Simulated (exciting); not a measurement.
# Core excitons at the N K edge of Li2ZrN2

Wanted: the near-edge spectrum and the bound core excitons at the N K edge of Li2ZrN2.

Main program and level: exciting sodium; X-ray absorption, core-level Bethe-Salpeter equation, exchange and statically screened direct term, Tamm-Dancoff, all-electron LAPW+lo LDA.

Most raw output is cut from this account.

## (1) Set-up

It takes space group P-3m1 (No. 164, trigonal). Conventional cell: a = 3.278 Å, b = 3.278 Å, c = 5.434 Å, α = 90.00°, β = 90.00°, γ = 120.00°. Nearest to Zr lie 6 N at 2.25 Å. Nearest to N lie 4 Li at 2.08 to 2.14 Å and 3 Zr at 2.25 Å. Nearest to Li lie 4 N at 2.08 to 2.14 Å and 3 Li at 2.28 Å. Farther neighbours and most contacts between anions are not listed.

Coordinates:

```xyz
5
Lattice="3.2783 0.0000 0.0000 -1.6392 2.8391 0.0000 0.0000 0.0000 5.4338" Properties=species:S:1:pos:R:3 pbc="T T T"
Zr    0.0000    0.0000    0.0000
N     0.0000    1.8927    1.2123
N     1.6392    0.9464    4.2215
Li    0.0000    1.8927    3.3495
Li    1.6392    0.9464    2.0843
```

Differences between curves are given as r.m.s. difference over r.m.s. height.

## (2) The self-consistent potential

The species files are the program's own, with muffin-tin radii set in the input.

The input, input.xml:

```
<input>
  <title>Li2ZrN2</title>
  <structure speciespath="." autormt="false" epslat="1.0e-5">
    <crystal>
      <basevect>6.1951013807 0.0000000000 0.0000000000</basevect>
      <basevect>-3.0975506904 5.3651151748 0.0000000000</basevect>
      <basevect>0.0000000000 0.0000000000 10.2684147712</basevect>
    </crystal>
    <species speciesfile="Zr.xml" rmt="2.240">
      <atom coord="0.0000000000 0.0000000000 0.0000000000"/>
    </species>
    <species speciesfile="N.xml" rmt="1.880">
      <atom coord="0.3333333333 0.6666666667 0.2231047700"/>
      <atom coord="0.6666666667 0.3333333333 0.7768952300"/>
    </species>
    <species speciesfile="Li.xml" rmt="1.940">
      <atom coord="0.3333333333 0.6666666667 0.6164267200"/>
      <atom coord="0.6666666667 0.3333333333 0.3835732800"/>
    </species>
  </structure>
  <groundstate do="fromscratch" xctype="LDA_PW" ngridk="5 5 3" rgkmax="7" gmaxvr="14" nempty="8" swidth="0.001" maxscl="100" epsengy="1e-5"/>
</input>
```

The run is started by

```bash
$ OMP_NUM_THREADS=1 mpirun -n 2 exciting
```

It took 32 s on 2 MPI ranks of Arm Neoverse V1, shared host.

The warnings file holds hints only, no warning.

The mesh shows a gap of 1.78 eV. Core levels (Dirac, from the valence top):

```tsv
atom	level	energy (eV)
Zr	2s1/2	-2458.6
Zr	2p1/2	-2251.7
Zr	2p3/2	-2166.0
Zr	3s1/2	-396.6
Zr	3p1/2	-319.6
Zr	3p3/2	-305.9
Zr	3d3/2	-169.5
Zr	3d5/2	-167.0
N	1s1/2	-371.4
```

## (3) A richer basis for the empty states

Each species file gets more local orbitals, built from u and its energy derivative at 0.15 Ha and u at 0.9 Ha.

input.xml is that of step 2.

The input, SPECIES.xml, added lines:

```
<lo l="L">  <!-- L = 0, 1, 2 -->
  <wf matchingOrder="0" trialEnergy="0.1500" searchE="false"/>
  <wf matchingOrder="1" trialEnergy="0.1500" searchE="false"/>
  <wf matchingOrder="0" trialEnergy="0.9000" searchE="false"/>
</lo>
```

The run is started by

```bash
$ OMP_NUM_THREADS=1 mpirun -n 2 exciting
```

The job ended after 34 s (2 MPI ranks).

Against the first ground state the total energy moves by -9 meV an atom and the gap by 0.00 eV.

## (4) Screening, kernels and BSE for N atom 2

The absorber has 3 Li at 2.08 Å, 1 Li at 2.14 Å and 3 Zr at 2.25 Å (7-fold, site symmetry 3m).

input.xml: that of step 3 with these lines changed.

```diff
@@ -20,3 +20,20 @@
   </structure>
-  <groundstate do="fromscratch" xctype="LDA_PW" ngridk="5 5 3" rgkmax="7" gmaxvr="14" nempty="8" swidth="0.001" maxscl="100" epsengy="1e-5"/>
+  <groundstate do="skip" xctype="LDA_PW" ngridk="5 5 3" rgkmax="7" gmaxvr="14" nempty="8" swidth="0.001" maxscl="100" epsengy="1e-5"/>
+  <xs xstype="BSE" ngridk="5 5 2" ngridq="5 5 2" vkloff="0.097 0.273 0.493" rgkmax="7" nempty="29" gqmax="3" lmaxapwwf="5" lmaxemat="2" broad="0.01654" tevout="true">
+    <energywindow intv="13.273 14.890" points="439"/>
+    <screening screentype="full" nempty="47"/>
+    <BSE xas="true" xasspecies="2" xasatom="1" xasedge="K" bsetype="singlet" nstlxas="1 25"/>
+    <qpointset>
+      <qpoint>0 0 0</qpoint>
+    </qpointset>
+    <plan>
+      <doonly task="xsgeneigvec"/>
+      <doonly task="writepmatxs"/>
+      <doonly task="scrgeneigvec"/>
+      <doonly task="scrwritepmat"/>
+      <doonly task="screen"/>
+      <doonly task="scrcoulint"/>
+      <doonly task="exccoulint"/>
+    </plan>
+  </xs>
 </input>
```

The input, input.xml for the last start (plan only):

```
  <plan>
    <doonly task="bse"/>
  </plan>
```

The run is started by

```bash
$ OMP_NUM_THREADS=1 mpirun -n 2 exciting
$ OMP_NUM_THREADS=2 exciting
```

Run time: 12 min. Hardware: 2 MPI ranks.

Wall time by task: xsgeneigvec 7.4 s, writepmatxs 7.7 s, scrgeneigvec 6.7 s, scrwritepmat 4 s, screen 1.9 min, scrcoulint 4.2 min, exccoulint 5.5 min, bse 17 s.

The N K spectrum of N atom 2 (energy from the Kohn–Sham onset, core level to the lowest empty state found on the meshes used, 373.16 eV; the shifted mesh sets it, since it comes nearer the band minimum than the ground-state mesh; Im ε scaled to the maximum of the singlet run; cut below the end of the band set):

```tsv
E (eV)	isotropic	ε ⊥ c	ε ∥ c
-5.0	0.02	0.02	0.03
-4.5	0.03	0.03	0.03
-4.0	0.03	0.03	0.04
-3.5	0.04	0.04	0.05
-3.0	0.05	0.05	0.07
-2.5	0.07	0.06	0.09
-2.0	0.11	0.09	0.15
-1.5	0.18	0.14	0.27
-1.0	0.38	0.25	0.64
-0.5	0.81	0.56	1.30
0.0	0.97	0.97	0.95
0.5	0.96	1.05	0.78
1.0	0.86	0.93	0.71
1.5	0.85	0.94	0.69
2.0	0.72	0.80	0.56
2.5	0.62	0.68	0.50
3.0	0.64	0.70	0.52
3.5	0.76	0.86	0.55
4.0	0.84	0.87	0.77
4.5	0.91	0.79	1.14
5.0	0.80	0.67	1.06
5.5	0.77	0.63	1.06
6.0	0.74	0.60	1.03
6.5	0.73	0.63	0.93
7.0	0.83	0.75	0.99
7.5	0.94	0.88	1.04
8.0	0.91	0.96	0.81
8.5	0.80	0.99	0.43
9.0	0.70	0.90	0.30
9.5	0.55	0.69	0.28
10.0	0.49	0.61	0.26
10.5	0.52	0.61	0.33
11.0	0.49	0.52	0.42
11.5	0.33	0.34	0.29
12.0	0.24	0.25	0.23
12.5	0.22	0.20	0.28
13.0	0.29	0.18	0.50
13.5	0.37	0.24	0.63
14.0	0.34	0.27	0.48
14.5	0.34	0.28	0.46
15.0	0.32	0.25	0.45
15.5	0.27	0.20	0.41
16.0	0.20	0.14	0.31
16.5	0.15	0.11	0.23
17.0	0.13	0.10	0.18
17.5	0.14	0.13	0.16
18.0	0.15	0.15	0.16
18.5	0.17	0.17	0.17
19.0	0.21	0.21	0.21
19.5	0.22	0.23	0.20
20.0	0.20	0.21	0.16
20.5	0.19	0.22	0.15
21.0	0.18	0.20	0.13
21.5	0.21	0.24	0.15
22.0	0.27	0.29	0.23
```

Maxima (height): 0.2 eV (1.00), 4.4 eV (0.94), 7.6 eV (0.94), 10.7 eV (0.52), 13.4 eV (0.37) and 19.4 eV (0.22).

The Hamiltonian has 2500 rows. The lowest groups of eigenvalues and the brightest ones, on the scale above. Core spinors bring spin-forbidden partners, so dark means forbidden by spin or by symmetry, and the shifted mesh splits states that symmetry would keep together:

```tsv
energy (eV)	states within 10 meV	relative strength
-0.589	1	dark
-0.561	1	1.00
-0.438	2	0.41
-0.336	2	0.33
-0.274	2	0.0090
-0.205	2	0.11
4.268	2	0.40
4.298	2	0.37
4.367	1	0.71
13.276	2	0.36
```

## (5) Independent particles

input.xml: that of step 4 with these lines changed.

```diff
@@ -24,3 +24,3 @@
     <screening screentype="full" nempty="47"/>
-    <BSE xas="true" xasspecies="2" xasatom="1" xasedge="K" bsetype="singlet" nstlxas="1 25"/>
+    <BSE xas="true" xasspecies="2" xasatom="1" xasedge="K" bsetype="IP" nstlxas="1 25"/>
     <qpointset>
@@ -29,9 +29,3 @@
     <plan>
-      <doonly task="xsgeneigvec"/>
-      <doonly task="writepmatxs"/>
-      <doonly task="scrgeneigvec"/>
-      <doonly task="scrwritepmat"/>
-      <doonly task="screen"/>
-      <doonly task="scrcoulint"/>
-      <doonly task="exccoulint"/>
+      <doonly task="bse"/>
     </plan>
```

The run is started by

```bash
$ OMP_NUM_THREADS=2 exciting
```

Run time: 1.5 s. Hardware: 2 threads.

Maxima (height): 2.6 eV (0.58), 6.2 eV (0.68), 8.8 eV (1.03), 9.8 eV (0.99) and 11.6 eV (0.86); 2 lower ones aren't listed. Against the singlet run the r.m.s. difference is 50 %. The highest maximum lies at 8.8 eV (1.03), against 0.2 eV (1.00).

## (6) Exchange alone

input.xml: that of step 5 with these lines changed.

```diff
@@ -24,3 +24,3 @@
     <screening screentype="full" nempty="47"/>
-    <BSE xas="true" xasspecies="2" xasatom="1" xasedge="K" bsetype="IP" nstlxas="1 25"/>
+    <BSE xas="true" xasspecies="2" xasatom="1" xasedge="K" bsetype="RPA" nstlxas="1 25"/>
     <qpointset>
```

The run is started by

```bash
$ OMP_NUM_THREADS=2 exciting
```

The job ended after 18 s (2 threads).

Maxima (height): 2.6 eV (0.55), 6.2 eV (0.65), 8.8 eV (1.02), 9.8 eV (0.99) and 11.6 eV (0.89); 2 lower ones aren't listed. The spectrum differs from the independent-particle run by 4 % r.m.s.

## (7) Another input

In this try the input is made faulty on purpose, to show what that does.

input.xml: that of step 6 with these lines changed.

```diff
@@ -21,6 +21,6 @@
   <groundstate do="skip" xctype="LDA_PW" ngridk="5 5 3" rgkmax="7" gmaxvr="14" nempty="8" swidth="0.001" maxscl="100" epsengy="1e-5"/>
-  <xs xstype="BSE" ngridk="5 5 2" ngridq="5 5 2" vkloff="0.097 0.273 0.493" rgkmax="7" nempty="29" gqmax="3" lmaxapwwf="5" lmaxemat="2" broad="0.01654" tevout="true">
+  <xs xstype="BSE" ngridk="5 5 2" ngridq="5 5 2" vkloff="0.097 0.273 0.493" rgkmax="7" nempty="29" gqmax="0.6" lmaxapwwf="5" lmaxemat="2" broad="0.01654" tevout="true">
     <energywindow intv="13.273 14.890" points="439"/>
     <screening screentype="full" nempty="47"/>
-    <BSE xas="true" xasspecies="2" xasatom="1" xasedge="K" bsetype="RPA" nstlxas="1 25"/>
+    <BSE xas="true" xasspecies="2" xasatom="1" xasedge="K" bsetype="singlet" nstlxas="1 25"/>
     <qpointset>
@@ -29,3 +29,6 @@
     <plan>
-      <doonly task="bse"/>
+      <doonly task="xsgeneigvec"/>
+      <doonly task="screen"/>
+      <doonly task="scrcoulint"/>
+      <doonly task="exccoulint"/>
     </plan>
```

The run is started by

```bash
$ OMP_NUM_THREADS=1 mpirun -n 2 exciting
```

Wall time 26 s (2 MPI ranks).

The run ended with an error.

What this input changed: cutoff of the kernels (bohr⁻¹) from 3 to 0.6.

## (8) Coarser mesh

Changed against the first singlet run: k mesh from 5×5×2 to 3×3×1.

input.xml: that of step 7 with these lines changed.

```diff
@@ -21,3 +21,3 @@
   <groundstate do="skip" xctype="LDA_PW" ngridk="5 5 3" rgkmax="7" gmaxvr="14" nempty="8" swidth="0.001" maxscl="100" epsengy="1e-5"/>
-  <xs xstype="BSE" ngridk="5 5 2" ngridq="5 5 2" vkloff="0.097 0.273 0.493" rgkmax="7" nempty="29" gqmax="0.6" lmaxapwwf="5" lmaxemat="2" broad="0.01654" tevout="true">
+  <xs xstype="BSE" ngridk="3 3 1" ngridq="3 3 1" vkloff="0.097 0.273 0.493" rgkmax="7" nempty="29" gqmax="3" lmaxapwwf="5" lmaxemat="2" broad="0.01654" tevout="true">
     <energywindow intv="13.273 14.890" points="439"/>
@@ -30,2 +30,5 @@
       <doonly task="xsgeneigvec"/>
+      <doonly task="writepmatxs"/>
+      <doonly task="scrgeneigvec"/>
+      <doonly task="scrwritepmat"/>
       <doonly task="screen"/>
```

The input, input.xml for the last start (plan only):

```
  <plan>
    <doonly task="bse"/>
  </plan>
```

The run is started by

```bash
$ OMP_NUM_THREADS=1 mpirun -n 2 exciting
$ OMP_NUM_THREADS=2 exciting
```

It took 1.8 min on 2 MPI ranks.

Wall time by task: xsgeneigvec 4.1 s, writepmatxs 3.9 s, scrgeneigvec 2.8 s, scrwritepmat 3.2 s, screen 11 s, scrcoulint 13 s, exccoulint 68 s, bse 1.1 s.

These settings are cheaper. Against the singlet run the r.m.s. difference is 14 %. The highest maximum lies at 4.5 eV (1.12), against 0.2 eV (1.00). The first bright state moves from -0.56 to -0.73 eV. A coarse mesh samples few band energies, and it inflates the long-range part of the attraction.

```tsv
E (eV)	first run	this run
-5.0	0.02	0.02
-4.0	0.03	0.03
-3.0	0.05	0.06
-2.0	0.11	0.11
-1.0	0.38	0.41
0.0	0.97	0.91
1.0	0.86	0.88
2.0	0.72	0.75
3.0	0.64	0.75
4.0	0.84	0.71
5.0	0.80	0.78
6.0	0.74	0.71
7.0	0.83	0.81
8.0	0.91	0.72
9.0	0.70	0.70
10.0	0.49	0.50
11.0	0.49	0.60
12.0	0.24	0.27
13.0	0.29	0.22
14.0	0.34	0.65
15.0	0.32	0.34
16.0	0.20	0.17
17.0	0.13	0.12
18.0	0.15	0.19
19.0	0.21	0.16
20.0	0.20	0.19
21.0	0.18	0.18
22.0	0.27	0.25
```

## (9) The levels of theory side by side

```tsv
level	curve passes 0.15 (eV)	highest maximum (eV)	its height
IP	-0.3	8.8	1.03
RPA	-0.2	8.8	1.02
singlet	-1.7	0.2	1.00
```

```tsv
E (eV)	IP	RPA	singlet
-5.0	0.01	0.01	0.02
-4.0	0.02	0.02	0.03
-3.0	0.02	0.02	0.05
-2.0	0.03	0.03	0.11
-1.0	0.07	0.06	0.38
0.0	0.23	0.21	0.97
1.0	0.46	0.43	0.86
2.0	0.52	0.49	0.72
3.0	0.55	0.52	0.64
4.0	0.53	0.51	0.84
5.0	0.50	0.47	0.80
6.0	0.68	0.64	0.74
7.0	0.63	0.61	0.83
8.0	0.75	0.72	0.91
9.0	0.96	0.96	0.70
10.0	0.93	0.95	0.49
11.0	0.74	0.75	0.49
12.0	0.72	0.77	0.24
13.0	0.35	0.37	0.29
14.0	0.44	0.45	0.34
15.0	0.52	0.53	0.32
16.0	0.47	0.49	0.20
17.0	0.25	0.27	0.13
18.0	0.21	0.21	0.15
19.0	0.22	0.23	0.21
20.0	0.30	0.31	0.20
21.0	0.26	0.27	0.18
22.0	0.27	0.27	0.27
```

## (10) What came out

```yaml
absorber_and_edge: N K, atom 2
surroundings: 3 Li at 2.08 Å, 1 Li at 2.14 Å and 3 Zr at 2.25 Å (7-fold, site symmetry 3m)
first_bright_state: -0.56 eV from the Kohn–Sham onset, on this mesh
highest_maximum: 0.2 eV
cost_of_the_bse_run: 12 min on 2 MPI ranks of Arm Neoverse V1, shared host; the last task ran on as many threads
```

In words: Is a core exciton bound? Yes on this mesh: the first bright state (over 5 % of the brightest) lies at -0.56 eV from the Kohn–Sham onset. Exchange alone changes the independent-particle spectrum by 4 % r.m.s. A mesh of 50 points doesn't converge binding energies, and fine structure above the first lines is partly noise of the mesh. Exchange and the short-range direct term aren't converged in the kernel cutoff. The zero comes from the shifted mesh, which comes near the band minimum without meeting it. The Kohn–Sham onset, 373 eV, is no photon energy: the scale needs a rigid shift. Bands and screening come from semilocal DFT, whose small gap overscreens. Vibrations and energy-dependent lifetimes are left out. The structure is a Materials Project entry, computed there, and may be a hypothetical form.

[Logs are printed without paths, hosts, clocks, repeated set-up lines and the standing remarks that a program may print on its own settings, such as how far it seeks lower states.]

[Hosts, paths, dates, database ids (printed as entryN), source tags and the programs' standing remarks are cut or masked in the printed files.]
